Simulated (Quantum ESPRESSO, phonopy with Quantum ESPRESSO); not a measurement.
# ZrO2 (Cubic zirconia): two roads to the force constants

Do displaced supercells give the phonons of ZrO2 (Cubic zirconia) that linear response gives?

Program: Quantum ESPRESSO 7.5. Level of theory: DFT LDA, scalar-relativistic, plane waves, PseudoDojo norm-conserving pseudopotentials. Results are calculated unless marked as measured.

The database entry behind the starting cell differs from later determinations by our own check (about 0.5 % short), so it need not match the best structure at ambient conditions.

## Step 1: Starting point

It takes space group Fm-3m (No. 225, cubic). The conventional cell has a = 5.070 Å, b = 5.070 Å, c = 5.070 Å, α = 90.00°, β = 90.00°, γ = 90.00°. Zr has 8 O at 2.20 Å nearest. O has 4 Zr at 2.20 Å nearest. Farther neighbours and most contacts between anions are not listed.

Coordinates:

```
CELL_PARAMETERS angstrom
-2.53500 0.00000 2.53500
0.00000 2.53500 2.53500
-2.53500 2.53500 0.00000
ATOMIC_POSITIONS crystal
Zr 0.00000 0.00000 0.00000
O 0.75000 0.75000 0.75000
O 0.25000 0.25000 0.25000
```

## Step 2: A first look

Before anything dear is run, a loose run with smearing shows whether this is a metal and how far the cell is from rest.

File probe.in:

```
&CONTROL
  calculation = 'scf'
  prefix      = 'x'
  outdir      = './tmp'
  pseudo_dir  = './pseudo'
  tprnfor     = .true.
  tstress     = .true.
  verbosity   = 'high'
/
&SYSTEM
  ibrav       = 2
  celldm(1)   = 9.58091145
  nat         = 3
  ntyp        = 2
  ecutwfc     = 84.0
  occupations = 'smearing'
  smearing    = 'gaussian'
  degauss     = 0.01
/
&ELECTRONS
  conv_thr         = 1.0d-07
  mixing_beta      = 0.7
  electron_maxstep = 100
/
ATOMIC_SPECIES
 Zr     91.2240  Zr.upf
 O      15.9990  O.upf
ATOMIC_POSITIONS crystal
 Zr     0.000000000   0.000000000   0.000000000
 O      0.750000000   0.750000000   0.750000000
 O      0.250000000   0.250000000   0.250000000
K_POINTS automatic
 6 6 6 0 0 0
```

Command:

```bash
$ OMP_NUM_THREADS=1 mpirun -n 4 pw.x -nk 4 -in probe.in > probe.out
```

Log:

```text
[banners, grids, parts of the stress and lines that vanish by symmetry left out]
Program PWSCF v.7.5
     bravais-lattice index     =            2
     lattice parameter (alat)  =       9.5809  a.u.
[...]
kinetic-energy cutoff     =      84.0000  Ry
     charge density cutoff     =     336.0000  Ry
     scf convergence threshold =      1.0E-07
[...]
Exchange-correlation= SLA  PW   NOGX NOGC
                           (   1   4   0   0   0   0   0)
[...]
48 Sym. Ops., with inversion, found
[...]
(     0          1          0      )
                  (     0          0          1      )
[...]
(  0.0000000  1.0000000  0.0000000 )
                  (  0.0000000  0.0000000  1.0000000 )
[...]
(     1          0         -1      )
                  (     0          0         -1      )
[...]
(     0          1         -1      )
                  (     0          1          0      )
[...]
( -1.0000000  0.0000000  0.0000000 )
                  (  0.0000000  1.0000000  0.0000000 )
[...]
number of k points=    16  Gaussian smearing, width (Ry)=  0.0100
[...]
End of self-consistent calculation
[...]
the Fermi energy is    13.5526 ev
!    total energy              =    -167.85904884 Ry
[...]
convergence has been achieved in  11 iterations
[...]
atom    1 type  1   force =     0.00000000   -0.00000000    0.00000000
     atom    2 type  2   force =     0.00000000    0.00000000   -0.00000000
     atom    3 type  2   force =    -0.00000000   -0.00000000    0.00000000
[...]
Total force =     0.000000     Total SCF correction =     0.000000
[...]
total   stress  (Ry/bohr**3)                   (kbar)     P=      -70.07
[...]
XML data file, charge density, pseudopotentials, collected wavefunctions

   JOB DONE.
```

Wall time 2.4 s (4 MPI ranks of AMD EPYC 9R45 (Zen 5), shared host).

This step gave:

- volume per atom: 10.86 Å³
- pressure: -7.007 GPa
- gap on the k-mesh: 3.286 eV

A gap of 3.3 eV opens on this mesh, so the crystal is taken as an insulator; the start stands at -7.0 GPa.

## Step 3: Relaxation

The relaxation runs at a cutoff a fifth above that of the response, since stress converges more slowly with the basis than frequencies do. Forces and stress are brought to rest with tight thresholds.

File relax.in:

```
&CONTROL
  calculation   = 'vc-relax'
  prefix        = 'x'
  outdir        = './tmp'
  pseudo_dir    = './pseudo'
  tprnfor       = .true.
  tstress       = .true.
  forc_conv_thr = 2.0d-05
  etot_conv_thr = 1.0d-07
  nstep         = 40
/
&SYSTEM
  ibrav       = 2
  celldm(1)   = 9.58091145
  nat         = 3
  ntyp        = 2
  ecutwfc     = 101
  occupations = 'fixed'
  nbnd        = 14
/
&ELECTRONS
  conv_thr         = 1.0d-11
  mixing_beta      = 0.7
  electron_maxstep = 100
/
&IONS
/
&CELL
  press_conv_thr = 0.2
/
ATOMIC_SPECIES
 Zr     91.2240  Zr.upf
 O      15.9990  O.upf
ATOMIC_POSITIONS crystal
 Zr     0.000000000   0.000000000   0.000000000
 O      0.750000000   0.750000000   0.750000000
 O      0.250000000   0.250000000   0.250000000
K_POINTS automatic
 8 8 8 0 0 0
```

Command:

```bash
$ OMP_NUM_THREADS=1 mpirun -n 4 pw.x -nk 4 -in relax.in > relax.out
```

Log:

```text
[banners, grids, parts of the stress and lines that vanish by symmetry left out]
[banner, memory and clock lines left out]
Program PWSCF v.7.5

[...]
kinetic-energy cutoff     =     101.0000  Ry
     charge density cutoff     =     404.0000  Ry
     scf convergence threshold =      1.0E-11
[...]
energy convergence thresh.=      1.0E-07
     force convergence thresh. =      2.0E-05
     press convergence thresh. =      2.0E-01
     Exchange-correlation= SLA  PW   NOGX NOGC
                           (   1   4   0   0   0   0   0)
[...]
48 Sym. Ops., with inversion, found
[...]
number of k points=    29
[...]
End of self-consistent calculation
[...]
highest occupied, lowest unoccupied level (ev):    12.0502   15.3362
!    total energy              =    -167.85909392 Ry
[...]
convergence has been achieved in  13 iterations
[...]
atom    1 type  1   force =     0.00000000    0.00000000    0.00000000
     atom    2 type  2   force =     0.00000000   -0.00000000    0.00000000
     atom    3 type  2   force =    -0.00000000    0.00000000   -0.00000000
     Total force =     0.000000     Total SCF correction =     0.000000
[...]
total   stress  (Ry/bohr**3)                   (kbar)     P=      -69.57
[...]
number of bfgs steps    =   0
[...]
CELL_PARAMETERS (alat=  9.58091145)
[...]
ATOMIC_POSITIONS (crystal)
Zr               0.0000000000        0.0000000000        0.0000000000
O                0.7500000000        0.7500000000        0.7500000000
O                0.2500000000        0.2500000000        0.2500000000
[...]
New effective cutoffs (rho, wfc):  413.56  103.42
[...]
End of self-consistent calculation
[...]
highest occupied, lowest unoccupied level (ev):    12.6494   16.0293
!    total energy              =    -167.86037606 Ry
[...]
convergence has been achieved in  10 iterations
[...]
atom    1 type  1   force =     0.00000000    0.00000000   -0.00000000
     atom    2 type  2   force =     0.00000000    0.00000000    0.00000000
     atom    3 type  2   force =     0.00000000    0.00000000    0.00000000
     Total force =     0.000000     Total SCF correction =     0.000000
[...]
total   stress  (Ry/bohr**3)                   (kbar)     P=       23.53
[...]
number of bfgs steps    =   1
[...]
CELL_PARAMETERS (alat=  9.58091145)
[...]
ATOMIC_POSITIONS (crystal)
Zr              -0.0000000000        0.0000000000        0.0000000000
[...]
New effective cutoffs (rho, wfc):  411.12  102.81
[...]
End of self-consistent calculation
[...]
highest occupied, lowest unoccupied level (ev):    12.4982   15.8549
!    total energy              =    -167.86051993 Ry
[...]
convergence has been achieved in  10 iterations
[...]
atom    1 type  1   force =     0.00000000    0.00000000    0.00000000
     atom    2 type  2   force =     0.00000000    0.00000000   -0.00000000
     atom    3 type  2   force =     0.00000000    0.00000000   -0.00000000
     Total force =     0.000000     Total SCF correction =     0.000000
[...]
total   stress  (Ry/bohr**3)                   (kbar)     P=       -1.02
[...]
number of bfgs steps    =   2
[...]
CELL_PARAMETERS (alat=  9.58091145)
[...]
ATOMIC_POSITIONS (crystal)
[...]
New effective cutoffs (rho, wfc):  411.22  102.83
[...]
End of self-consistent calculation
[...]
highest occupied, lowest unoccupied level (ev):    12.5045   15.8622
!    total energy              =    -167.86052021 Ry
[...]
convergence has been achieved in   8 iterations
[...]
atom    1 type  1   force =     0.00000000   -0.00000000    0.00000000
     atom    2 type  2   force =     0.00000000    0.00000000   -0.00000000
     atom    3 type  2   force =    -0.00000000   -0.00000000    0.00000000
     Total force =     0.000000     Total SCF correction =     0.000000
[...]
total   stress  (Ry/bohr**3)                   (kbar)     P=       -0.01
[...]
number of bfgs steps    =   3
[...]
small trust_radius: resetting bfgs history
[...]
CELL_PARAMETERS (alat=  9.58091145)
[...]
ATOMIC_POSITIONS (crystal)
[...]
New effective cutoffs (rho, wfc):  411.22  102.83
[...]
End of self-consistent calculation
[...]
highest occupied, lowest unoccupied level (ev):    12.5046   15.8623
!    total energy              =    -167.86052021 Ry
[...]
convergence has been achieved in   2 iterations
[...]
atom    1 type  1   force =    -0.00000000   -0.00000000    0.00000000
     atom    2 type  2   force =     0.00000000    0.00000000    0.00000000
     atom    3 type  2   force =     0.00000000    0.00000000   -0.00000000
     Total force =     0.000000     Total SCF correction =     0.000000
[...]
total   stress  (Ry/bohr**3)                   (kbar)     P=        0.01
[...]
bfgs converged in   5 scf cycles and   4 bfgs steps
[...]
End of BFGS Geometry Optimization
     Final enthalpy           =    -167.8605202054 Ry
     File ./tmp/x.bfgs deleted, as requested
[...]
CELL_PARAMETERS (alat=  9.58091145)
[...]
ATOMIC_POSITIONS (crystal)
[...]
O                0.7500000000        0.7500000000        0.7500000000
O                0.2500000000        0.2500000000        0.2500000000
[...]
Final scf calculation at the relaxed structure.
[...]
kinetic-energy cutoff     =     101.0000  Ry
     charge density cutoff     =     404.0000  Ry
     scf convergence threshold =      1.0E-13
[...]
press convergence thresh. =      2.0E-01
     Exchange-correlation= SLA  PW   NOGX NOGC
                           (   1   4   0   0   0   0   0)
[...]
48 Sym. Ops., with inversion, found
[...]
number of k points=    29
[...]
End of self-consistent calculation
[...]
highest occupied, lowest unoccupied level (ev):    12.5046   15.8623
!    total energy              =    -167.86051742 Ry
[...]
convergence has been achieved in  24 iterations
[...]
atom    1 type  1   force =     0.00000000    0.00000000   -0.00000000
     atom    2 type  2   force =     0.00000000   -0.00000000    0.00000000
     atom    3 type  2   force =     0.00000000    0.00000000   -0.00000000
     Total force =     0.000000     Total SCF correction =     0.000000
[...]
total   stress  (Ry/bohr**3)                   (kbar)     P=        0.01
[...]
XML data file, charge density, pseudopotentials, collected wavefunctions
```

Wall time 24 s (4 MPI ranks); 97 s of CPU time.

Relaxation path:

```tsv
step	energy less that of the first step (eV)	largest force (eV/Å)	pressure (GPa)	volume (Å³)
1	0.0000	0.0000	-6.96	32.58
2	-0.0174	0.0000	2.35	31.44
3	-0.0194	0.0000	-0.10	31.72
4	-0.0194	0.0000	0.00	31.71
5	-0.0194	0.0000	0.00	31.71
6	-0.0194	0.0000	0.00	31.71
```

```tsv
conventional cell, symmetrised	before	after	change
a (Å)	5.070	5.024	-0.9 %
b (Å)	5.070	5.024	-0.9 %
c (Å)	5.070	5.024	-0.9 %
volume (Å³/atom)	10.86	10.57	-2.7 %
```

The relaxed structure:

```
CELL_PARAMETERS angstrom
-2.51215 0.00000 2.51215
0.00000 2.51215 2.51215
-2.51215 2.51215 0.00000
ATOMIC_POSITIONS crystal
Zr 0.00000 0.00000 0.00000
O 0.75000 0.75000 0.75000
O 0.25000 0.25000 0.25000
```

The last row of the table of steps is pw.x's closing run on a basis chosen anew for the final cell, so its energy can jump.

Numbers from this step:

| Item | Value |
| --- | --- |
| volume per atom | 10.57 Å³ |
| pressure | 0.001 GPa |
| gap on the k-mesh | 3.358 eV |

The volume changes by -2.7 % from the cell with which this run began.

## Step 4: Ground state

Perturbation theory inherits every error of the wavefunctions, so the threshold is set near the limit of the arithmetic. With a gap, occupations are fixed, which also allows the response to an electric field.

File scf.in:

```
&CONTROL
  calculation = 'scf'
  prefix      = 'x'
  outdir      = './tmp'
  pseudo_dir  = './pseudo'
  tprnfor     = .true.
  tstress     = .true.
/
&SYSTEM
  ibrav       = 2
  celldm(1)   = 9.49455726
  nat         = 3
  ntyp        = 2
  ecutwfc     = 84.0
  occupations = 'fixed'
  nbnd        = 14
/
&ELECTRONS
  conv_thr         = 1.0d-12
  mixing_beta      = 0.7
  electron_maxstep = 100
/
ATOMIC_SPECIES
 Zr     91.2240  Zr.upf
 O      15.9990  O.upf
ATOMIC_POSITIONS crystal
 Zr     0.000000000   0.000000000   0.000000000
 O      0.750000000   0.750000000   0.750000000
 O      0.250000000   0.250000000   0.250000000
K_POINTS automatic
 8 8 8 0 0 0
```

Command:

```bash
$ OMP_NUM_THREADS=1 mpirun -n 4 pw.x -nk 4 -in scf.in > scf.out
```

Log:

```text
[banners, grids, parts of the stress and lines that vanish by symmetry left out]
[banner, memory and clock lines left out]
Program PWSCF v.7.5

[...]
kinetic-energy cutoff     =      84.0000  Ry
     charge density cutoff     =     336.0000  Ry
     scf convergence threshold =      1.0E-12
[...]
Exchange-correlation= SLA  PW   NOGX NOGC
                           (   1   4   0   0   0   0   0)
[...]
48 Sym. Ops., with inversion, found
[...]
number of k points=    29
[...]
End of self-consistent calculation
[...]
highest occupied, lowest unoccupied level (ev):    12.5046   15.8623
!    total energy              =    -167.86047479 Ry
[...]
convergence has been achieved in  16 iterations
[...]
atom    1 type  1   force =     0.00000000    0.00000000   -0.00000000
     atom    2 type  2   force =     0.00000000    0.00000000    0.00000000
     atom    3 type  2   force =     0.00000000    0.00000000    0.00000000
     Total force =     0.000000     Total SCF correction =     0.000000
[...]
total   stress  (Ry/bohr**3)                   (kbar)     P=       -0.43
[...]
XML data file, charge density, pseudopotentials, collected wavefunctions
```

Elapsed: 4.4 s, on 4 MPI ranks.

Read from the output:

```
pressure : -0.04300 GPa
```

The cell stands at -0.043 GPa, close enough for phonons.

[end of part 1 of 4]

[Host names and launcher messages were left out of these logs when they were recorded.]

[Logs are printed without paths, hosts, clocks, repeated set-up lines and the standing remarks that a program may print on its own settings, such as how far it seeks lower states.]

[Hosts, paths, dates, database ids (printed as entryN), source tags and the programs' standing remarks are cut or masked in the printed files.]
